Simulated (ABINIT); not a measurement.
CdSnAs2 (I-42d), treated twice.

The structure is tetragonal, space group I-42d (No. 122). Conventional cell: a = 6.094 Å, b = 6.094 Å, c = 11.918 Å, α = 90.00°, β = 90.00°, γ = 90.00°. Nearest to Cd lie 4 As at 2.62 Å. Nearest to Sn lie 4 As at 2.62 Å. As has 2 Sn at 2.62 Å and 2 Cd at 2.62 Å nearest. Farther neighbours are not listed.

```
Cd Sn As
1.0
    -3.04710    3.04710    5.95910
     3.04710   -3.04710    5.95910
     3.04710    3.04710   -5.95910
Cd Sn As
2 2 4
Direct
  0.00000 0.00000 0.00000
  0.75000 0.25000 0.50000
  0.25000 0.75000 0.50000
  0.50000 0.50000 0.00000
  0.62461 0.62500 0.49961
  0.37500 0.87461 0.99961
  0.12539 0.12500 0.50039
  0.87500 0.37539 0.00039
```

 The runs that relaxed it are not among those shown.

The first (ABINIT, G0W0 on LDA, norm-conserving files, 2×2×2 mesh, 132 bands, screening to 62.6 eV, Godby-Needs plasmon pole) moved the gap on the mesh from 0.13 eV to 0.20 eV.

Question: What gap does the second give (ABINIT, G0W0 on LDA, norm-conserving files, 2×2×2 mesh, 234 bands, screening to 114.3 eV, Godby-Needs plasmon pole)?

0.21 eV, that is +0.02 eV from the first. More bands and a higher cutoff deepen the correlation part, unequally for the two edges.

In the G0W0 run levels were corrected at 1 k point alone, so a gap called «on the mesh» is the least over those, and an edge elsewhere would be missed.

The 2×2×2 mesh is coarse for this cell, which bears on the long-range parts of exchange and screening.

Measured cost of this study's runs, whether or not they are used above (ABINIT, LDA, CdSnAs2, 8 atoms, cutoff 47 Ha), on shared hosts:

| run | k-mesh | bands | screening cutoff | frequencies | hardware | wall time |
| --- | --- | --- | --- | --- | --- | --- |
| SCF | 4×4×4 | – | – | – | 13 MPI ranks of Arm Neoverse V2 | 4.8 min |
| states at fixed density | 2×2×2 | 491 | – | – | 4 MPI ranks × 4 threads of Arm Neoverse V2 | 9.2 min |
| screening | 2×2×2 | 132 | 2.3 Ha | plasmon pole | 8 MPI ranks × 2 threads of Arm Neoverse V2 | 10 min |
| G0W0 self-energy | 2×2×2 | 132 | 2.3 Ha | plasmon pole | 16 MPI ranks of Arm Neoverse V2 | 36 s |
| screening | 2×2×2 | 234 | 4.2 Ha | plasmon pole | 16 MPI ranks of Arm Neoverse V2 | 20 min |
| G0W0 self-energy | 2×2×2 | 234 | 4.2 Ha | plasmon pole | 16 MPI ranks of Arm Neoverse V2 | 42 s |

Each time is that of one step. Some steps read the files of earlier runs, which need not all be listed here.

[Paths, hosts, dates, memory and timing lines, banners, echoed tables and standing remarks are left out of the program output.]

[Logs are printed without paths, hosts, clocks, repeated set-up lines and the standing remarks that a program may print on its own settings, such as how far it seeks lower states.]

[Runs of the session that timed out or met a known fault of the program may be left out.]

[Hosts, paths, dates, database ids (printed as entryN), source tags and the programs' standing remarks are cut or masked in the printed files.]

[G0W0 gaps are taken among the corrected bands and points alone; a level outside them can change the order at an edge.]

[Where the unnamed code stands beside ABINIT at settings called matched, ABINIT's density can come from a denser mesh and the files from another edition; pairs whose starting gaps differed by over 0.03 eV were left out, so agreement reads better than it is.]
